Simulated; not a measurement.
# Bands by layer and vacuum level of the (110) face of bcc Cs (4-atom slab)

Wanted: the bands by layer, the work function or ionisation potential, and valence spectra of the (110) face of bcc Cs (4-atom slab).

Program: an electronic-structure code. Level of theory: DFT, r2SCAN, plane-wave PAW, default files, scalar-relativistic. Results are calculated unless marked as measured.

## Step 1: Starting point

The structure is cubic, space group Im-3m (No. 229). The conventional cell has a = 6.067 Å, b = 6.067 Å, c = 6.067 Å, α = 90.00°, β = 90.00°, γ = 90.00°.

## Step 2: The crystal that the slab is cut from

The crystal itself, as given and without relaxation, is the reference for what the surface changes.

input.yaml reads:

```yaml
crystal:
  lattice:
    - [-3.0335, 3.0335, 3.0335]
    - [3.0335, -3.0335, 3.0335]
    - [3.0335, 3.0335, -3.0335]
  atoms:
    - { symbol: Cs, position: [0.0, 0.0, 0.0] }
kpoints:
  mp_grid: { grid: [10, 10, 10] }
scf:
  occupations: { method: fermi_dirac, width: 0.05 }
  n_extra_bands: 12
hamiltonian:
  xc: r2scan
  pseudopotentials: { kind: paw }
output:
  forces: true
  stress: true
  efg: { contact_densities: true }
  dos:
    projected: true
    de: 0.05
    e_range: [-30, 12]
    nscf_kmesh: { grid: [14, 14, 14] }
```

Run with:

```
dft run input.yaml --threads 2 --pin off --max-ram 4096MiB --backend cpu --events-out ev --progress --plain --runs-dir out
```

Numbers of over 12 decimals in the logs are rounded to 6 here.

The log of the run:

```text
scf.n_extra_bands = 12 over 5 filled bands (N_el = 9.0): the run solves 17 bands
Cs: output.efg is read without spin–orbit coupling, which moves field gradients at and beside such atoms by some per cent and up to a factor of two; PAW files take it under magnetization.noncollinear and magnetization.spin_orbit
Engine: dft, aarch64-unknown-linux-gnu
Pseudopotentials: kind: paw
Pseudopotential: Cs, paw, valence charge 9, recommended cutoff 500 eV (meta_gga), Cs.paw
Functional definition: r2SCAN
  parameter k0 = 0.174
  parameter k1 = 0.065
  parameter a1 = 4.9479
  exchange = r2scan_x(k0 = k0, k1 = k1, a1 = a1)
  correlation = r2scan_c
Crystal: 1 atoms, lattice volume = 111.659 Å³
Basis set: ecut = 500 eV, 2899 PW (Γ), exchange–correlation on 160×160×160 points (64 copies of the dense FFT grid, shifted against one another)
Bands: 17, of which v1, the nominal top of the filled ones, is band 5 counted from 1 (4 counted from 0)
Symmetry: 48 space group operations
Space group: Im-3m (ITA 229), of the structure as read, at distance tolerance 4.8e-5 Å
k-points: 47 of 1000
Non-local potential: Cs, projectors of the file, l = 0: 3, l = 1: 2, l = 2: 2, l = 3: 2
PAW form: soft (Blöchl's): semilocal exchange-correlation on the pseudo side does not see the compensation charge
PAW frozen core: Cs, regenerated for the run's functional (the file was generated under x = pbe(κ = 0.804, μ = 0.219515), c = pbe(β = 0.066725))
PAW one-centre angular grid: Cs, 302 points (default); XC on 160 Gauss nodes
Initial density: superposition of atomic densities (neutral atoms: chi_scale 0, normalization atom), corrected by the library's trained network
Initial wavefunctions: pseudopotential atomic-orbital guess
Functional: x = r2scan, c = r2scan; τ floored in thin density (d = 2e-4 eV/Å³)
SCF iter   1: F=—  HF=-5685.918824 eV  |F-HF|=—  |Δ(HF+E_count)|=         —  Δρ=2.05e-3  dr2=4.74e-3  dr2_τ=1.56e-4  ethr=1.77e-3  ⟨swp⟩=6.3  Hψ=5710  notcnv=0  defer=54
preconditioner: auto → Kerker (q_TF=auto, 1.793 Å⁻¹)  [metal: Δε(μ)=0.074 eV  Ē_g=6.103 eV  σ=0.050 eV  W_gap=0.33  n_scr=12 (ndim 8)  ℏωp=3.5 eV  f_vac=0.000  D(μ)=1.65/eV (n_scr^D=12)]
SCF iter   2: F=—  HF=-5685.919541 eV  |F-HF|=—  |Δ(HF+E_count)|=   7.16e-4  Δρ=1.09e-3  dr2=1.28e-3  dr2_τ=8.44e-5  ethr=5.27e-5  ⟨swp⟩=2.2  Hψ=1752  notcnv=0  defer=219
SCF iter   3: F=—  HF=-5685.919949 eV  |F-HF|=—  |Δ(HF+E_count)|=   4.08e-4  Δρ=1.93e-4  dr2=7.53e-5  dr2_τ=6.17e-6  ethr=1.42e-5  ⟨swp⟩=2.0  Hψ=1113  notcnv=0  defer=219
SCF iter   4: F=—  HF=-5685.920025 eV  |F-HF|=—  |Δ(HF+E_count)|=   7.58e-5  Δρ=6.43e-5  dr2=1.19e-5  dr2_τ=1.49e-7  ethr=8.37e-7  ⟨swp⟩=2.0  Hψ=795  notcnv=0  defer=219
SCF iter   5: F=—  HF=-5685.920037 eV  |F-HF|=—  |Δ(HF+E_count)|=   1.27e-5  Δρ=8.88e-6  dr2=2.18e-7  dr2_τ=1.18e-8  ethr=1.33e-7  ⟨swp⟩=2.0  Hψ=748  notcnv=0  defer=219
SCF iter   6: F=-5685.920037 eV  HF=-5685.920037 eV  |F-HF|=4.34e-9  |Δ(HF+E_count)|=   6.47e-8  Δρ=1.70e-6  dr2=2.60e-9  dr2_τ=2.92e-10  ethr=1.11e-9  ⟨swp⟩=11.3  Hψ=5302  notcnv=0
SCF 1 converged in 6 iterations: F = -5685.920037 eV  dr2 = 2.60e-9
  greatest PAW one-centre occupation: 0.917 electrons in one spin orbital (limit 2), on the Cs atom at site 0 (counted from 0), in its partial waves of l = 0
NSCF: frozen V_eff on 104 k-points
SCF converged after 6 iterations
Free energy (F): -5685.920037 eV
Harris-Foulkes:  -5685.920037 eV  (|F-HF|=4.34e-9)
Internal energy: -5685.907519 eV  (E = F + TS)
E sigma→0 (E₀):  -5685.913778 eV
Entropy (-TS):   -0.012518 eV (-12.518 meV/atom)
Fermi energy:    2.463783 eV
--- Per-component energies (eV) ---
  E_band       = -95.390631
  E_kinetic    = 140.958996
  E_local      = -387.315449  (includes V_loc(G=0)·N_el)
  E_nonlocal   = 29.303606
  E_hartree    = 135.203748
  E_xc         = -160.970076
  E_vxc        = -135.706237  (∫ρ·V_xc dr)
  E_paw        = -5093.319746  (= ΣΔE_a)
  E_vpaw       = -19.811416  (= ΣTr[D̂ρ^β])
  E_aug_tail   = -0.000000  (compensation charges beyond the density's cutoff)
  E_vtau       = 6.771858  (kinetic-family band-sum trace: ∫τ·v_τ [+ j·A + Jᵃ·Aᵃ] dr)
  E_ewald      = -349.818476
  E_core_change = 0.049879  (= ΣΔE_core)
  E_smearing   = -0.012518  (= −TS)
  E_closure    = -0.000000  (closes the sum)
  Σ components = -5685.920037   (vs F -5685.920037, Δ=0.00e0)
--- Forces (eV/Å), atoms counted from 1 ---
  atom   1  Cs    -0.00000000    -0.00000000     0.00000000
  max |Σ_I F_I| component: 4.37e-33 eV/Å
--- Stress (GPa, compression-positive) ---
        0.221438       0.000000       0.000000
       -0.000000       0.221438       0.000000
        0.000000       0.000000       0.221438
  P = ⅓ Tr σ = 0.2214 GPa (2.214 kbar)
--- PAW observables at the nuclei: V_zz in 10²¹ V/m², potentials from the cell's mean, atoms counted from 1 ---
  atom   1  Cs V_zz =    -0.000000   η = 0.0000   by run symmetry: forbidden
            electrostatic potential = -9366.772526 V   contact ρ = 1899516.026035 e/Å³
--- Band table (eV; the first three rows and the last of 47) ---
  k-point 0: bands = [... 1 lower, -8.7010, -8.7010, -8.7010, 0.6442, 5.2700, 5.2700, 5.2700, 6.1649, ... 8 higher]
  k-point 1: bands = [... 1 lower, -8.7164, -8.7058, -8.7011, 0.7640, 5.1257, 5.1259, 5.3874, 5.9604, ... 8 higher]
  k-point 2: bands = [... 1 lower, -8.7558, -8.7181, -8.7014, 1.1060, 4.6206, 4.8266, 5.7344, 5.9424, ... 8 higher]
  k-point 46: bands = [... 1 lower, -8.8074, -8.8074, -8.8074, 3.0606, 3.0606, 5.7705, 5.7705, 5.7705, ... 8 higher]
```

Wall time 11 s (2 threads of Arm Neoverse V2, shared host); peak memory 0.68 GiB; 22 s of CPU time.

The column dr2 measures how far the density is from self-consistency, as an energy; F and HF (Harris–Foulkes) agree once it is small.

Numbers from this step:

```
free energy                                    : -5685.9200 eV
energy at zero smearing                        : -5685.9138 eV
smearing term TS                               : 0.01252 eV
Fermi energy                                   : 2.464 eV
symmetry operations                            : 48
pressure                                       : 0.2214 GPa
zero of energy                                 : Fermi level
share of occupied states in no projected shell : 0.0042 of the occupied states in the window
DOS at the Fermi level                         : 1.236 states/eV/cell
```

The spectra weight each projected shell by its atomic cross section (Dirac–Hartree–Slater) and angular factor, for linear light with the analyser at 54.7° from the polarisation. Broadening, on top of any smearing of the DOS itself: a Gaussian of 0.35 eV and a Lorentzian of 0.2 eV plus 0.08 times the binding energy (full widths), Fermi edge at 300 K. Curves are cut 10 eV under the photon energy, above any shell that the free atom's threshold puts out of reach, or at the lower edge of the window: 11.2 eV at 21.2 eV, 26.3 eV at 150 eV, 26.3 eV at 1253.6 eV, 26.3 eV at 1486.7 eV and 26.3 eV at 5950 eV. Dipole terms alone, which is rough above 3 keV; no background, satellites or final-state effects.

Share of each shell in the spectrum's area (%), by photon energy:

| shell | 21.2 eV | 150 eV | 1253.6 eV | 1486.7 eV | 5950 eV |
| --- | --- | --- | --- | --- | --- |
| Cs 5s | 0.0 | 33.2 | 25.4 | 25.5 | 32.6 |
| Cs 5p | 99.6 | 65.6 | 73.8 | 73.7 | 66.4 |

Cross sections used, in Mb an electron:

| shell | 21.2 eV | 150 eV | 1253.6 eV | 1486.7 eV | 5950 eV |
| --- | --- | --- | --- | --- | --- |
| Cs 5s | - | 0.039 | 0.0017 | 0.0013 | 9.3e-5 |
| Cs 5p | 4.1 | 0.024 | 0.0015 | 0.0011 | 6.0e-5 |

At the Fermi level the DOS is 1.24 states/eV a cell.

## Step 3: Relaxing the atoms

System of this step: Cs. The cell holds 4 atoms: 4 Cs. Its edges and angles: a = 5.254 Å, b = 8.580 Å, c = 26.870 Å, α = 90.0°, β = 90.0°, γ = 144.7°. It derives from Cs. How the cell was made: stoichiometric; both faces alike. Regions: L1, 1 atom (1 Cs); L2, 1 atom (1 Cs); L3, 1 atom (1 Cs); rest, 1 atom (1 Cs). Vacuum lies along c.

The cut or typed positions aren't at rest, and spectra shift with geometry, so the relaxation comes first. 2 atoms are held to stand for the bulk.

input.yaml reads:

```yaml
crystal:
  lattice:
    - [5.2541761248, 0.0, 0.0]
    - [-7.0055681663, 4.9536847565, 0.0]
    - [0.0, 0.0, 26.8700505244]
  atoms:
    - { symbol: Cs, position: [0.0, 0.0, 0.739486906] }
    - { symbol: Cs, position: [0.0, 0.5, 0.579828969] }
    - { symbol: Cs, position: [0.0, 0.0, 0.420171031] }
    - { symbol: Cs, position: [0.0, 0.5, 0.260513094] }
kpoints:
  mp_grid: { grid: [10, 10, 1] }
scf:
  occupations: { method: fermi_dirac, width: 0.05 }
  n_extra_bands: 8
hamiltonian:
  xc: r2scan
  pseudopotentials: { kind: paw }
output:
  forces: true
  write_potential: true
  volumetric_format: []
relax:
  f_tol: 0.03
  max_steps: 45
  constraints: [{ sites: [1, 2] }]
```

The log of the run:

```text
[...]
Crystal: 4 atoms, lattice volume = 699.361 Å³
Basis set: ecut = 500 eV, 17765 PW (Γ), exchange–correlation on 160×256×800 points (64 copies of the dense FFT grid, shifted against one another)
Bands: 26, of which v1, the nominal top of the filled ones, is band 18 counted from 1 (17 counted from 0)
Symmetry: 8 space group operations
[...]
k-points: 31 of 100
[...]
SCF iter   1: F=—  HF=-22743.449586 eV  |F-HF|=—  |Δ(HF+E_count)|=         —  Δρ=1.69e-3  dr2=4.32e-2  dr2_τ=6.35e-4  ethr=1.77e-3  ⟨swp⟩=11.3  Hψ=5195  notcnv=0
[...]
SCF iter   6: F=-22743.457454 eV  HF=-22743.457454 eV  |F-HF|=8.69e-8  |Δ(HF+E_count)|=   1.18e-6  Δρ=4.41e-6  dr2=5.84e-7  dr2_τ=6.37e-9  ethr=2.14e-8  ⟨swp⟩=10.3  Hψ=6445  notcnv=0
SCF 1 converged in 6 iterations: F = -22743.457454 eV  dr2 = 5.84e-7
[...]
relax step   1: F+E_penalty+E_count = -22743.45745417 eV  Δ(F+E_penalty+E_count) = +0.000e0 eV  max|allowed force component| = 3.037e-2 eV/Å  Δτ_max = 0.0000 Å  (6 SCF iters, dr2 threshold 2.25e-5 eV, accepted)
[...]
iter 1 solved again at ethr=1.12e-6 eV; its pass at ethr=3.10e-3 eV (dr2=4.02e-4 eV) is discarded
[...]
SCF iter   7: F=-22743.458372 eV  HF=-22743.458372 eV  |F-HF|=4.10e-9  |Δ(HF+E_count)|=   7.29e-9  Δρ=4.37e-7  dr2=1.14e-8  dr2_τ=5.68e-11  ethr=2.78e-10  ⟨swp⟩=10.3  Hψ=5012  notcnv=0
SCF 2 converged in 7 iterations: F = -22743.458372 eV  dr2 = 1.14e-8
relax step   2: F+E_penalty+E_count = -22743.45837164 eV  Δ(F+E_penalty+E_count) = -9.175e-4 eV  max|allowed force component| = 2.738e-2 eV/Å  Δτ_max = 0.0159 Å  (7 SCF iters, accepted)
SCF iter   1: F=—  HF=-22743.504772 eV  |F-HF|=—  |Δ(HF+E_count)|=         —  Δρ=6.10e-4  dr2=3.67e-2  dr2_τ=9.68e-2  ethr=5.85e-4  ⟨swp⟩=6.2  Hψ=3490  notcnv=0
[...]
SCF iter   8: F=-22743.462665 eV  HF=-22743.462665 eV  |F-HF|=7.58e-8  |Δ(HF+E_count)|=   8.02e-8  Δρ=1.05e-6  dr2=9.40e-8  dr2_τ=4.35e-10  ethr=2.78e-10  ⟨swp⟩=10.9  Hψ=5179  notcnv=0
SCF 3 converged in 8 iterations: F = -22743.462665 eV  dr2 = 9.40e-8
[...]
relax step   3: F+E_penalty+E_count = -22743.46266527 eV  Δ(F+E_penalty+E_count) = -4.294e-3 eV  max|allowed force component| = 2.644e-3 eV/Å  Δτ_max = 0.1466 Å  (8 SCF iters, accepted)
NSCF: frozen V_eff on 31 k-points
the band table was solved once a step of the walk had ended and its energy, with any forces and stress, was formed, with the checks that follow a solve (5849 applications of the Hamiltonian). They found nothing against the state; the energy, forces and stress were not computed again (output.eigenvalues in the input reference)
[...]
SCF iter   2: F=-22743.462665 eV  HF=-22743.462665 eV  |F-HF|=6.24e-9  |Δ(HF+E_count)|=   1.55e-9  Δρ=6.62e-7  dr2=9.10e-9  dr2_τ=1.67e-10  ethr=2.61e-10  ⟨swp⟩=9.7  Hψ=4576  notcnv=0
SCF 4 converged in 2 iterations: F = -22743.462665 eV  dr2 = 9.10e-9
[...]
WARN: The output density's exchange-correlation potential varies sharply where the density is thin. Do not read a vacuum level from v_tot or v_xc, or from such a field of the output density. On a cell that repeats whose density bears no net charge and no dipole along the vacuum's axis use v_es (v_loc + v_h of the components); under efield.dipole_correction with no amplitude use v_es + v_field, which holds any externa [...]
SCF converged after 2 iterations
Free energy (F): -22743.462665 eV
[...]
Internal energy: -22743.422206 eV  (E = F + TS)
E sigma→0 (E₀):  -22743.442436 eV
Entropy (-TS):   -0.040459 eV (-10.115 meV/atom)
Fermi energy:    0.898307 eV
[...]
--- Forces (eV/Å), atoms counted from 1 ---
  atom   1  Cs    -0.00000000     0.00000000     0.00257966
  atom   2  Cs     0.00000000     0.00000000     0.03957565
  atom   3  Cs     0.00000000     0.00000000    -0.03957565
  atom   4  Cs    -0.00000000     0.00000000    -0.00257966
  max |Σ_I F_I| component: 1.73e-18 eV/Å
--- Band table (eV; the first three rows and the last of 31) ---
  k-point 0: bands = [... 14 lower, -10.2690, -10.2685, -0.7960, -0.4829, -0.0044, 0.5894, 1.4851, 1.7681, ... 4 higher]
  k-point 1: bands = [... 14 lower, -10.2742, -10.2723, -0.7076, -0.3972, 0.0794, 0.6727, 1.5124, 1.8089, ... 4 higher]
  k-point 2: bands = [... 14 lower, -10.2805, -10.2749, -0.4519, -0.1513, 0.3169, 0.9051, 1.5874, 1.9175, ... 4 higher]
  k-point 30: bands = [... 14 lower, -10.3292, -10.2843, 1.0948, 1.3487, 1.5207, 1.5556, 1.5608, 1.5944, ... 4 higher]
--- Relaxed structure (3 steps of the walk, 3 accepted, 0 SCFs on fresh bases) ---
  F+E_penalty+E_count = -22743.46266527 eV   max|allowed force component| = 2.644e-3 eV/Å
  atoms:
    - { symbol: Cs, position: [0, 0, 0.745534] }
    - { symbol: Cs, position: [2.220446049250313e-16, 0.5, 0.579829] }
    - { symbol: Cs, position: [0.0, 0.0, 0.420171] }
    - { symbol: Cs, position: [2.220446049250313e-16, 0.5, 0.254466] }
```

Elapsed: 3.1 min, on 2 threads; peak memory 3.5 GiB.

Step by step:

| step | energy less that of the first step (eV) | largest force component (eV/Å) |
| --- | --- | --- |
| 1 | 0.0000 | 0.0304 |
| 2 | -0.0009 | 0.0274 |
| 3 | -0.0052 | 0.0026 |

The run keeps the 8 symmetry operations that it works with, so distortions that break them were not tested.

The atoms that moved most (Å):

| atom | dx | dy | dz | length |
| --- | --- | --- | --- | --- |
| Cs1 | 0.000 | 0.000 | 0.162 | 0.162 |
| Cs4 | 0.000 | 0.000 | -0.162 | 0.162 |

Final coordinates:

```xyz
4
Lattice="5.2542 0.0000 0.0000 -7.0056 4.9537 0.0000 0.0000 0.0000 26.8701" Properties=species:S:1:pos:R:3
Cs    0.0000    0.0000   20.0325
Cs   -3.5028    2.4768   15.5800
Cs    0.0000    0.0000   11.2900
Cs   -3.5028    2.4768    6.8375
```

This step gave:

```yaml
free_energy: -22743.4627 eV
energy_at_zero_smearing: -22743.4424 eV
smearing_term_ts: 0.04046 eV
fermi_energy: 0.8983 eV
symmetry_operations: 8
work_function_upper_face: 2.062 eV
work_function_lower_face: 2.062 eV
```

The relaxation ends 1.3 meV an atom lower, with a largest force component of 0.0026 eV/Å on the free atoms.

## Step 4: Bands by layer

This is the main run. States are solved along the surface zone's path and weighed by where they lie along the normal, since photoemission sees the top layers.

input.yaml reads:

```yaml
crystal:
  lattice:
    - [5.2541761248, 0.0, 0.0]
    - [-7.0055681663, 4.9536847565, 0.0]
    - [0.0, 0.0, 26.8700505244]
  atoms:
    - { symbol: Cs, position: [0.0, 0.0, 0.7455344485] }
    - { symbol: Cs, position: [0.0, 0.5, 0.579828969] }
    - { symbol: Cs, position: [0.0, 0.0, 0.420171031] }
    - { symbol: Cs, position: [0.0, 0.5, 0.2544655515] }
kpoints:
  mp_grid: { grid: [12, 12, 1] }
scf:
  occupations: { method: fermi_dirac, width: 0.05 }
  n_extra_bands: 8
hamiltonian:
  xc: r2scan
  pseudopotentials: { kind: paw }
output:
  forces: true
  write_potential: true
  volumetric_format: []
  efg: { contact_densities: true }
  dos:
    projected: true
    de: 0.05
    e_range: [-30, 12]
    method: { smearing: { sigma: 0.15, scheme: gaussian } }
  eigenstates:
    kpoints:
      - [0.5, 0.0, 0.0]
      - [0.45833333, 0.0, 0.0]
      - [0.41666667, 0.0, 0.0]
      - [0.375, 0.0, 0.0]
      - [0.33333333, 0.0, 0.0]
      - [0.29166667, 0.0, 0.0]
      # [... 32 more points ...]
      - [0.05, 0.05, 0.0]
      - [0.025, 0.025, 0.0]
    e_range: [-8.0, 4.0]
    unfold:
      supercell_matrix: [[1, 0, 0], [0, 1, 0], [0, 0, 1]]
      layers:
        axis: 3
        edges: [0.111648, 0.340342, 0.460086, 0.539914, 0.659658, 0.888352]
```

The log of the run:

```text
[...]
Crystal: 4 atoms, lattice volume = 699.361 Å³
Basis set: ecut = 500 eV, 17765 PW (Γ), exchange–correlation on 160×256×800 points (64 copies of the dense FFT grid, shifted against one another)
Bands: 26, of which v1, the nominal top of the filled ones, is band 18 counted from 1 (17 counted from 0)
Symmetry: 8 space group operations
[...]
k-points: 43 of 144
[...]
SCF iter   1: F=—  HF=-22743.456029 eV  |F-HF|=—  |Δ(HF+E_count)|=         —  Δρ=1.70e-3  dr2=4.44e-2  dr2_τ=6.35e-4  ethr=1.77e-3  ⟨swp⟩=11.3  Hψ=7244  notcnv=0
[...]
SCF iter   7: F=-22743.463699 eV  HF=-22743.463699 eV  |F-HF|=1.86e-8  |Δ(HF+E_count)|=   1.25e-7  Δρ=1.06e-6  dr2=4.33e-8  dr2_τ=5.51e-10  ethr=2.78e-10  ⟨swp⟩=16.3  Hψ=9566  notcnv=0
SCF 1 converged in 7 iterations: F = -22743.463699 eV  dr2 = 4.33e-8
[...]
SCF converged after 7 iterations
Free energy (F): -22743.463699 eV
[...]
Internal energy: -22743.424690 eV  (E = F + TS)
E sigma→0 (E₀):  -22743.444194 eV
Entropy (-TS):   -0.039008 eV (-9.752 meV/atom)
Fermi energy:    0.893363 eV
[...]
--- Forces (eV/Å), atoms counted from 1 ---
  atom   1  Cs     0.00000000     0.00000000     0.00197711
  atom   2  Cs    -0.00000000     0.00000000     0.03934804
  atom   3  Cs    -0.00000000     0.00000000    -0.03934804
  atom   4  Cs     0.00000000     0.00000000    -0.00197711
  max |Σ_I F_I| component: 1.73e-18 eV/Å
[...]
atom   1  Cs V_zz =    +1.851305   η = 0.5097   by run symmetry: allowed
            electrostatic potential = -9364.580641 V   contact ρ = 1899516.149213 e/Å³
  atom   2  Cs V_zz =    -0.639093   η = 0.0848   by run symmetry: allowed
            electrostatic potential = -9364.798964 V   contact ρ = 1899515.066873 e/Å³
  atom   3  Cs V_zz =    -0.639093   η = 0.0848   by run symmetry: allowed
            electrostatic potential = -9364.798964 V   contact ρ = 1899515.066873 e/Å³
  atom   4  Cs V_zz =    +1.851305   η = 0.5097   by run symmetry: allowed
            electrostatic potential = -9364.580641 V   contact ρ = 1899516.149213 e/Å³
--- Band table (eV; the first three rows and the last of 43) ---
  k-point 0: bands = [... 14 lower, -10.2680, -10.2675, -0.7942, -0.4817, -0.0031, 0.5910, 1.4854, 1.7688, ... 4 higher]
  k-point 1: bands = [... 14 lower, -10.2718, -10.2706, -0.7326, -0.4219, 0.0554, 0.6492, 1.5046, 1.7974, ... 4 higher]
  k-point 2: bands = [... 14 lower, -10.2784, -10.2733, -0.5525, -0.2482, 0.2240, 0.8151, 1.5583, 1.8772, ... 4 higher]
  k-point 42: bands = [... 14 lower, -10.3282, -10.2827, 1.0963, 1.3501, 1.5224, 1.5570, 1.5624, 1.5959, ... 4 higher]
```

The job ended after 1.9 min (2 threads; peak memory 3.4 GiB).

Numbers from this step:

```
free energy                                    : -22743.4637 eV
energy at zero smearing                        : -22743.4442 eV
smearing term TS                               : 0.03901 eV
Fermi energy                                   : 0.8934 eV
share of occupied states in no projected shell : 0.0051 of the occupied states in the window
DOS at the Fermi level                         : 4.733 states/eV/cell
work function, upper face                      : 2.064 eV
work function, lower face                      : 2.064 eV
```

(Continued in part 2 of 3.)

[Logs are printed without paths, hosts, clocks, repeated set-up lines and the standing remarks that a program may print on its own settings, such as how far it seeks lower states.]

[Hosts, paths, dates, database ids (printed as entryN), source tags and the programs' standing remarks are cut or masked in the printed files.]

[Maps of the electrostatic potential energy from the program leave out the sawtooth potential of an applied field or a dipole correction, so their vacuum need not be flat; work functions include it.]
